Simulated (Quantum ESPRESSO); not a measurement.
**LiCl (Fm-3m): functionals and potentials for phonons**

How much do the vibrations of LiCl (Fm-3m) move from one level of theory to another?

Method: DFT LDA, scalar-relativistic, plane waves, PseudoDojo norm-conserving pseudopotentials, in Quantum ESPRESSO 7.5.

Report form: the programs' logs are mostly left out.

The database entry behind the starting cell differs from later determinations by our own check (0.1 to 0.3 % short, probably kX units), so it need not match the best structure at ambient conditions.

## 1. The structure

Symmetry: Fm-3m, No. 225, cubic system. Conventional cell: a = 5.130 Å, b = 5.130 Å, c = 5.130 Å, α = 90.00°, β = 90.00°, γ = 90.00°. Nearest to Li lie 6 Cl at 2.56 Å. Nearest to Cl lie 6 Li at 2.56 Å. Farther neighbours and most contacts between anions are not listed.

As a file:

```cif
data_structure
_symmetry_space_group_name_H-M 'P 1'
_symmetry_Int_Tables_number 1
_cell_length_a 3.6271
_cell_length_b 3.6271
_cell_length_c 3.6271
_cell_angle_alpha 60.000
_cell_angle_beta 60.000
_cell_angle_gamma 60.000
_cell_volume 33.74
loop_
_atom_site_label
_atom_site_type_symbol
_atom_site_fract_x
_atom_site_fract_y
_atom_site_fract_z
_atom_site_occupancy
Li1 Li 0.00000 0.00000 0.00000 1
Cl2 Cl 0.50000 0.50000 0.50000 1
```

## 2. A first look

A cheap run with smearing and empty bands tells whether the crystal has a gap, which decides between fixed occupations and smearing later on.

Contents of probe.in:

```
&CONTROL
  calculation = 'scf'
  prefix      = 'x'
  outdir      = './tmp'
  pseudo_dir  = './pseudo'
  tprnfor     = .true.
  tstress     = .true.
  verbosity   = 'high'
/
&SYSTEM
  ibrav       = 0
  nat         = 2
  ntyp        = 2
  ecutwfc     = 74.0
  occupations = 'smearing'
  smearing    = 'gaussian'
  degauss     = 0.01
/
&ELECTRONS
  conv_thr         = 1.0d-07
  mixing_beta      = 0.7
  electron_maxstep = 100
/
ATOMIC_SPECIES
 Li      6.9400  Li.upf
 Cl     35.4500  Cl.upf
CELL_PARAMETERS angstrom
     0.000000000    2.564770000    2.564770000
     2.564770000    0.000000000    2.564770000
     2.564770000    2.564770000    0.000000000
ATOMIC_POSITIONS crystal
 Li     0.000000000   0.000000000   0.000000000
 Cl     0.500000000   0.500000000   0.500000000
K_POINTS automatic
 6 6 6 0 0 0
```

The run is started by

```
OMP_NUM_THREADS=1 mpirun -n 4 pw.x -nk 4 -in probe.in > probe.out
```

The job ended after 4.7 s (4 MPI ranks of Intel Xeon at 2.50GHz (Skylake/Cascade Lake), shared host; 17 s of CPU time).

Numbers from this step:

- volume per atom: 16.87 Å³
- pressure: -3.285 GPa
- gap on the k-mesh: 5.988 eV

A gap of 6.0 eV opens on this mesh, so the crystal is taken as an insulator; the start stands at -3.3 GPa.

## 3. Relaxing the cell and atoms

The relaxation runs at a cutoff a fifth above that of the response, since stress converges more slowly with the basis than frequencies do. Forces and stress are brought to rest with tight thresholds.

Contents of relax.in:

```
&CONTROL
  calculation   = 'vc-relax'
  prefix        = 'x'
  outdir        = './tmp'
  pseudo_dir    = './pseudo'
  tprnfor       = .true.
  tstress       = .true.
  forc_conv_thr = 2.0d-05
  etot_conv_thr = 1.0d-07
  nstep         = 40
/
&SYSTEM
  ibrav       = 0
  nat         = 2
  ntyp        = 2
  ecutwfc     = 89
  occupations = 'fixed'
  nbnd        = 7
/
&ELECTRONS
  conv_thr         = 1.0d-11
  mixing_beta      = 0.7
  electron_maxstep = 100
/
&IONS
/
&CELL
  press_conv_thr = 0.2
/
ATOMIC_SPECIES
 Li      6.9400  Li.upf
 Cl     35.4500  Cl.upf
CELL_PARAMETERS angstrom
     0.000000000    2.564770000    2.564770000
     2.564770000    0.000000000    2.564770000
     2.564770000    2.564770000    0.000000000
ATOMIC_POSITIONS crystal
 Li     0.000000000   0.000000000   0.000000000
 Cl     0.500000000   0.500000000   0.500000000
K_POINTS automatic
 6 6 6 0 0 0
```

The run is started by

```
OMP_NUM_THREADS=1 mpirun -n 4 pw.x -nk 4 -in relax.in > relax.out
```

It took 35 s on 4 MPI ranks; 2.3 min of CPU time.

Relaxation path:

```tsv
step	energy less that of the first step (eV)	largest force (eV/Å)	pressure (GPa)	volume (Å³)
1	0.0000	0.0000	-3.24	33.74
2	-0.0104	0.0000	-2.79	33.19
3	-0.0228	0.0000	-2.04	32.37
4	-0.0334	0.0000	-0.73	31.17
5	-0.0348	0.0000	0.08	30.53
6	-0.0348	0.0000	0.00	30.59
7	-0.0348	0.0000	0.00	30.59
8	-0.0347	0.0000	0.00	30.59
```

```tsv
conventional cell, symmetrised	before	after	change
a (Å)	5.130	4.965	-3.2 %
b (Å)	5.130	4.965	-3.2 %
c (Å)	5.130	4.965	-3.2 %
volume (Å³/atom)	16.87	15.30	-9.3 %
```

The relaxed structure:

```
Li Cl
1.0
     0.00000    2.48232    2.48232
     2.48232    0.00000    2.48232
     2.48232    2.48232    0.00000
Li Cl
1 1
Direct
  0.00000 0.00000 0.00000
  0.50000 0.50000 0.50000
```

The last row of the table of steps is pw.x's closing run on a basis chosen anew for the final cell, so its energy can jump.

Numbers from this step:

```
volume per atom   : 15.30 Å³
pressure          : -0.003000 GPa
gap on the k-mesh : 6.493 eV
```

The volume changes by -9.3 % from the cell with which this run began.

## 4. Self-consistent run for the response

Perturbation theory inherits every error of the wavefunctions, so the threshold is set near the limit of the arithmetic. With a gap, occupations are fixed, which also allows the response to an electric field.

Contents of scf.in:

```
&CONTROL
  calculation = 'scf'
  prefix      = 'x'
  outdir      = './tmp'
  pseudo_dir  = './pseudo'
  tprnfor     = .true.
  tstress     = .true.
/
&SYSTEM
  ibrav       = 0
  nat         = 2
  ntyp        = 2
  ecutwfc     = 74.0
  occupations = 'fixed'
  nbnd        = 7
/
&ELECTRONS
  conv_thr         = 1.0d-12
  mixing_beta      = 0.7
  electron_maxstep = 100
/
ATOMIC_SPECIES
 Li      6.9400  Li.upf
 Cl     35.4500  Cl.upf
CELL_PARAMETERS angstrom
     0.000000000    2.482321877    2.482321877
     2.482321877    0.000000000    2.482321877
     2.482321877    2.482321877    0.000000000
ATOMIC_POSITIONS crystal
 Li     0.000000000   0.000000000   0.000000000
 Cl     0.500000000   0.500000000   0.500000000
K_POINTS automatic
 6 6 6 0 0 0
```

The run is started by

```
OMP_NUM_THREADS=1 mpirun -n 4 pw.x -nk 4 -in scf.in > scf.out
```

Elapsed: 5.4 s, on 4 MPI ranks; 20 s of CPU time.

Numbers from this step:

| Property | Result |
| --- | --- |
| pressure | -0.01300 GPa |

The cell stands at -0.013 GPa, close enough for phonons.

## 5. Zone-centre response

At q = 0 one unit cell holds all displacements; symmetry groups them into irreducible representations that are solved one by one. The response to a field gives ε∞ and the Born charges, which polar modes need.

Contents of ph.in:

```
phonons
&INPUTPH
  prefix = 'x'
  outdir = './tmp'
  fildyn = 'g.dyn'
  tr2_ph = 1.0d-18
  epsil  = .true.
/
0.000000000000 0.000000000000 0.000000000000
```

The run is started by

```
OMP_NUM_THREADS=1 mpirun -n 4 ph.x -nk 4 -in ph.in > ph.out
```

Elapsed: 57 s, on 4 MPI ranks.

Numbers from this step:

- miss of the charge sum rule: 0.007370 e
- largest acoustic frequency at the zone centre before the sum rule: -1.26 cm⁻¹
- highest optical zone-centre mode (no LO-TO term): 228.4 cm⁻¹
- lowest optical zone-centre mode: 228.4 cm⁻¹
- mean high-frequency dielectric constant: 3.202
- largest Born charge in size (third of the trace): 1.174 e

Born charge (rows field, columns displacement), before the sum rule (e), principal values of the symmetric part by kind of site:

```tsv
atom	atoms with these values	low	middle	high	mean
Li1	1	1.17	1.17	1.17	1.17
Cl2	1	-1.17	-1.17	-1.17	-1.17
```

In full for Cl2:

```
-1.17  0.00  0.00
 0.00 -1.17  0.00
 0.00  0.00 -1.17
```

High-frequency dielectric tensor:

```
3.20 0.00 0.00
0.00 3.20 0.00
0.00 0.00 3.20
```

The acoustic modes at Γ come out as far as 1.3 cm⁻¹ from zero, where they should vanish, a small numerical error; the Born charges miss their sum rule by 0.0074 e, which is good.

## 6. Modes with the sum rule

A rigid shift of the crystal must cost nothing, but grids and finite bases break this; the acoustic sum rule is imposed before the matrix is diagonalised again. With Born charges the intensities follow, and the static dielectric tensor.

Contents of dynmat.in:

```
&INPUT
  fildyn = 'g.dyn'
  asr    = 'simple'
  fileig = 'dynmat.eig'
  lperm  = .true.
/
```

The run is started by

```
dynmat.x -in dynmat.in > dynmat.out
```

Wall time 0.72 s (1 thread).

Numbers from this step:

- mean static dielectric constant: 10.47

Unit eigenvectors of the mass-weighted matrix after the sum rule; no LO-TO term. Modes at Γ, with each element's share of the kinetic energy:

```tsv
mode	frequency (cm⁻¹)	symmetry	Li %	Cl %
1	0.0	acoustic	16	84
2	0.0	acoustic	16	84
3	0.0	acoustic	16	84
4	228.4	T1u	84	16
5	228.4	T1u	84	16
6	228.4	T1u	84	16
```

Displacements in mode 5 (228.4 cm⁻¹), the largest set to 1:
```
Li1  0.00  0.00  1.00
Cl2  0.00  0.00 -0.20
```

Degenerate modes summed, no LO-TO term. Infrared lines, with heights relative to the strongest:

```tsv
position (cm⁻¹)	lines merged	label	IR intensity, relative
228	3	T1u	100
```

Static dielectric tensor (ions relaxed, fixed cell):

```
10.47  0.00  0.00
 0.00 10.47  0.00
 0.00  0.00 10.47
```

The rule moves no optical mode by more than 0.1 cm⁻¹.

## 7. The LO-TO splitting (1 0 0)

A longitudinal polar mode sets up a macroscopic field that stiffens it; the term hangs on the direction from which q goes to zero.

Contents of dynmat.in:

```
&INPUT
  fildyn = 'g.dyn'
  asr    = 'simple'
  fileig = 'dynmat.eig'
  q(1)   = 1.0
  q(2)   = 0.0
  q(3)   = 0.0
/
```

The run is started by

```
dynmat.x -in dynmat.in > dynmat.out
```

The job ended after 0.66 s (1 thread).

Read from the output:

- highest mode moved by the LO-TO term: 413.1 cm⁻¹

Zone-centre frequencies as printed; negative means imaginary. Modes:

```tsv
mode	frequency (cm⁻¹)
1	0
2	0
3	0
4	228.4
5	228.4
6	413.1
```

The field moves one mode, from 228 to 413 cm⁻¹; the others stay.

## 8. Relaxing the cell and atoms, PBE, PseudoDojo NC

Each level has its own equilibrium cell, and frequencies belong to that cell.

The potential files change with the level, under the same file names as before.

This step: DFT PBE, scalar-relativistic, plane waves, PseudoDojo norm-conserving pseudopotentials (Quantum ESPRESSO 7.5).

relax.in: that of step 3 with these lines changed.

```diff
@@ -33,5 +33,5 @@
 CELL_PARAMETERS angstrom
-     0.000000000    2.564770000    2.564770000
-     2.564770000    0.000000000    2.564770000
-     2.564770000    2.564770000    0.000000000
+     0.000000000    2.482321877    2.482321877
+     2.482321877    0.000000000    2.482321877
+     2.482321877    2.482321877    0.000000000
 ATOMIC_POSITIONS crystal
@@ -40,2 +40,2 @@
 K_POINTS automatic
- 6 6 6 0 0 0
+ 8 8 8 0 0 0
```

The run is started by

```
OMP_NUM_THREADS=1 mpirun -n 4 pw.x -nk 4 -in relax.in > relax.out
```

Run time: 52 s. Hardware: 4 MPI ranks; 3.4 min of CPU time.

Step by step:

```tsv
step	energy less that of the first step (eV)	largest force (eV/Å)	pressure (GPa)	volume (Å³)
1	0.0000	0.0000	4.43	30.59
2	-0.0168	0.0000	3.35	31.29
3	-0.0305	0.0000	2.29	32.06
4	-0.0421	0.0000	0.89	33.25
5	-0.0445	0.0000	0.08	34.06
6	-0.0446	0.0000	0.00	34.14
7	-0.0446	0.0000	0.00	34.15
8	-0.0446	0.0000	0.00	34.15
```

```tsv
conventional cell, symmetrised	before	after	change
a (Å)	4.965	5.150	+3.7 %
b (Å)	4.965	5.150	+3.7 %
c (Å)	4.965	5.150	+3.7 %
volume (Å³/atom)	15.30	17.07	+11.6 %
```

The relaxed structure:

```
CELL_PARAMETERS angstrom
0.00000 2.57503 2.57503
2.57503 0.00000 2.57503
2.57503 2.57503 0.00000
ATOMIC_POSITIONS crystal
Li 0.00000 0.00000 0.00000
Cl 0.50000 0.50000 0.50000
```

Read from the output:

| Quantity | Value |
| --- | --- |
| volume per atom | 17.07 Å³ |
| pressure | -0.001 GPa |
| gap on the k-mesh | 6.261 eV |

The volume changes by +11.6 % from the cell with which this run began.

## 9. Ground state, PBE, PseudoDojo NC

scf.in: that of step 4 with these lines changed.

```diff
@@ -25,5 +25,5 @@
 CELL_PARAMETERS angstrom
-     0.000000000    2.482321877    2.482321877
-     2.482321877    0.000000000    2.482321877
-     2.482321877    2.482321877    0.000000000
+     0.000000000    2.575025603    2.575025603
+     2.575025603    0.000000000    2.575025603
+     2.575025603    2.575025603    0.000000000
 ATOMIC_POSITIONS crystal
```

The run is started by

```
OMP_NUM_THREADS=1 mpirun -n 4 pw.x -nk 4 -in scf.in > scf.out
```

Wall time 5.7 s (4 MPI ranks).

Read from the output:

```yaml
pressure: -0.004 GPa
```

## 10. Linear response at Γ, PBE, PseudoDojo NC

It starts from a fresh copy of the ground state of step 9.

ph.in is that of step 5.

The run is started by

```
OMP_NUM_THREADS=1 mpirun -n 4 ph.x -nk 4 -in ph.in > ph.out
```

Run time: 66 s. Hardware: 4 MPI ranks.

This step gave:

```
miss of the charge sum rule                                       : 0.004070 e
largest acoustic frequency at the zone centre before the sum rule : 3.73 cm⁻¹
highest optical zone-centre mode (no LO-TO term)                  : 167.7 cm⁻¹
lowest optical zone-centre mode                                   : 167.7 cm⁻¹
mean high-frequency dielectric constant                           : 2.956
largest Born charge in size (third of the trace)                  : 1.193 e
```

Born charge (rows field, columns displacement), before the sum rule (e), principal values of the symmetric part by kind of site:

```tsv
atom	atoms with these values	low	middle	high	mean
Li1	1	1.19	1.19	1.19	1.19
Cl2	1	-1.19	-1.19	-1.19	-1.19
```

In full for Cl2:

```
-1.19  0.00  0.00
 0.00 -1.19  0.00
 0.00  0.00 -1.19
```

The acoustic modes at Γ come out as far as 3.7 cm⁻¹ from zero, where they should vanish, a small numerical error; the Born charges miss their sum rule by 0.0041 e, which is good.

## 11. Modes with the sum rule, PBE, PseudoDojo NC

Contents of dynmat.in:

```
&INPUT
  fildyn = 'g.dyn'
  asr    = 'simple'
  fileig = 'dynmat.eig'
  lperm  = .true.
/
```

The run is started by

```
dynmat.x -in dynmat.in > dynmat.out
```

Run time: 0.74 s. Hardware: 1 thread.

Numbers from this step:

- highest optical zone-centre mode (no LO-TO term): 167.5 cm⁻¹
- lowest optical zone-centre mode: 167.5 cm⁻¹
- mean static dielectric constant: 15.51

Unit eigenvectors of the mass-weighted matrix after the sum rule; no LO-TO term. Modes at Γ, with each element's share of the kinetic energy:

```tsv
mode	frequency (cm⁻¹)	symmetry	Li %	Cl %
1	0.0	acoustic	16	84
2	0.0	acoustic	16	84
3	0.0	acoustic	16	84
4	167.5	T1u	84	16
5	167.5	T1u	84	16
6	167.5	T1u	84	16
```

With PBE and PseudoDojo NC the highest optical mode lies at 167 cm⁻¹, -26.7 % from the first level, in a cell 11.6 % larger.

## 12. Check by a frozen phonon, PBE, PseudoDojo NC

The atoms are moved along one mode, by 0.015 Å at most in any Cartesian component, and the restoring forces give its frequency without the response code: a check of the response kernel of this functional.

Contents of frozen.in:

```
&CONTROL
  calculation = 'scf'
  prefix      = 'x'
  outdir      = './tmp'
  pseudo_dir  = './pseudo'
  tprnfor     = .true.
/
&SYSTEM
  ibrav       = 0
  nat         = 2
  ntyp        = 2
  ecutwfc     = 74.0
  occupations = 'fixed'
  nbnd        = 7
/
&ELECTRONS
  conv_thr         = 1.0d-11
  mixing_beta      = 0.7
  electron_maxstep = 100
/
ATOMIC_SPECIES
 Li      6.9400  Li.upf
 Cl     35.4500  Cl.upf
CELL_PARAMETERS angstrom
     0.000000000    2.575025603    2.575025603
     2.575025603    0.000000000    2.575025603
     2.575025603    2.575025603    0.000000000
ATOMIC_POSITIONS crystal
 Li     0.002912592   0.002912592  -0.002912592
 Cl     0.499429844   0.499429844   0.500570156
K_POINTS automatic
 6 6 6 0 0 0
```

The run is started by

```
OMP_NUM_THREADS=1 mpirun -n 4 pw.x -nk 4 -in frozen.in > frozen.out
```

The job ended after 7.5 s (4 MPI ranks; 29 s of CPU time).

Read from the output:

```yaml
gap_on_the_k_mesh: 6.260 eV
frequency_from_the_forces: 167.9 cm⁻¹
frequency_from_linear_response: 167.5 cm⁻¹
```

The forces give 167.9 cm⁻¹ against 167.5 cm⁻¹ from linear response after the sum rule.

## 13. Modes along a direction of q (0 0 1)

Contents of dynmat.in:

```
&INPUT
  fildyn = 'g.dyn'
  asr    = 'simple'
  fileig = 'dynmat.eig'
  q(1)   = 0.0
  q(2)   = 0.0
  q(3)   = 1.0
/
```

The run is started by

```
dynmat.x -in dynmat.in > dynmat.out
```

Wall time 0.69 s (1 thread).

Numbers from this step:

```yaml
highest_mode_moved_by_the_lo_to_term: 383.6 cm⁻¹
```

Zone-centre frequencies as printed; negative means imaginary. Modes:

```tsv
mode	frequency (cm⁻¹)
1	0
2	0
3	0
4	167.5
5	167.5
6	383.6
```

The field moves one mode, from 168 to 384 cm⁻¹; the others stay.

## 14. Relaxation, PBEsol, PseudoDojo NC

The potential files change with the level, under the same file names as before.

This step: DFT PBEsol, scalar-relativistic, plane waves, PseudoDojo norm-conserving pseudopotentials (Quantum ESPRESSO 7.5).

relax.in is that of step 8.

The run is started by

```
OMP_NUM_THREADS=1 mpirun -n 4 pw.x -nk 4 -in relax.in > relax.out
```

Run time: 47 s. Hardware: 4 MPI ranks; 3.1 min of CPU time.

Relaxation path:

```tsv
step	energy less that of the first step (eV)	largest force (eV/Å)	pressure (GPa)	volume (Å³)
1	0.0000	0.0000	2.35	30.59
2	-0.0048	0.0000	1.82	30.96
3	-0.0087	0.0000	1.28	31.37
4	-0.0121	0.0000	0.52	31.99
5	-0.0129	0.0000	0.03	32.42
6	-0.0129	0.0000	0.00	32.44
7	-0.0129	0.0000	0.00	32.44
8	-0.0129	0.0000	0.00	32.44
```

```tsv
conventional cell, symmetrised	before	after	change
a (Å)	4.965	5.063	+2.0 %
b (Å)	4.965	5.063	+2.0 %
c (Å)	4.965	5.063	+2.0 %
volume (Å³/atom)	15.30	16.22	+6.1 %
```

The relaxed structure:

```cif
data_structure
_symmetry_space_group_name_H-M 'P 1'
_symmetry_Int_Tables_number 1
_cell_length_a 3.5800
_cell_length_b 3.5800
_cell_length_c 3.5800
_cell_angle_alpha 60.000
_cell_angle_beta 60.000
_cell_angle_gamma 60.000
_cell_volume 32.44
loop_
_atom_site_label
_atom_site_type_symbol
_atom_site_fract_x
_atom_site_fract_y
_atom_site_fract_z
_atom_site_occupancy
Li1 Li 0.00000 0.00000 0.00000 1
Cl2 Cl 0.50000 0.50000 0.50000 1
```

This step gave:

```yaml
volume_per_atom: 16.22 Å³
pressure: 0 GPa
gap_on_the_k_mesh: 6.355 eV
```

The volume changes by +6.1 % from the cell with which this run began.

(Continued in part 2 of 2.)

[Host names and launcher messages were left out of these logs when they were recorded.]

[Logs are printed without paths, hosts, clocks, repeated set-up lines and the standing remarks that a program may print on its own settings, such as how far it seeks lower states.]

[Hosts, paths, dates, database ids (printed as entryN), source tags and the programs' standing remarks are cut or masked in the printed files.]
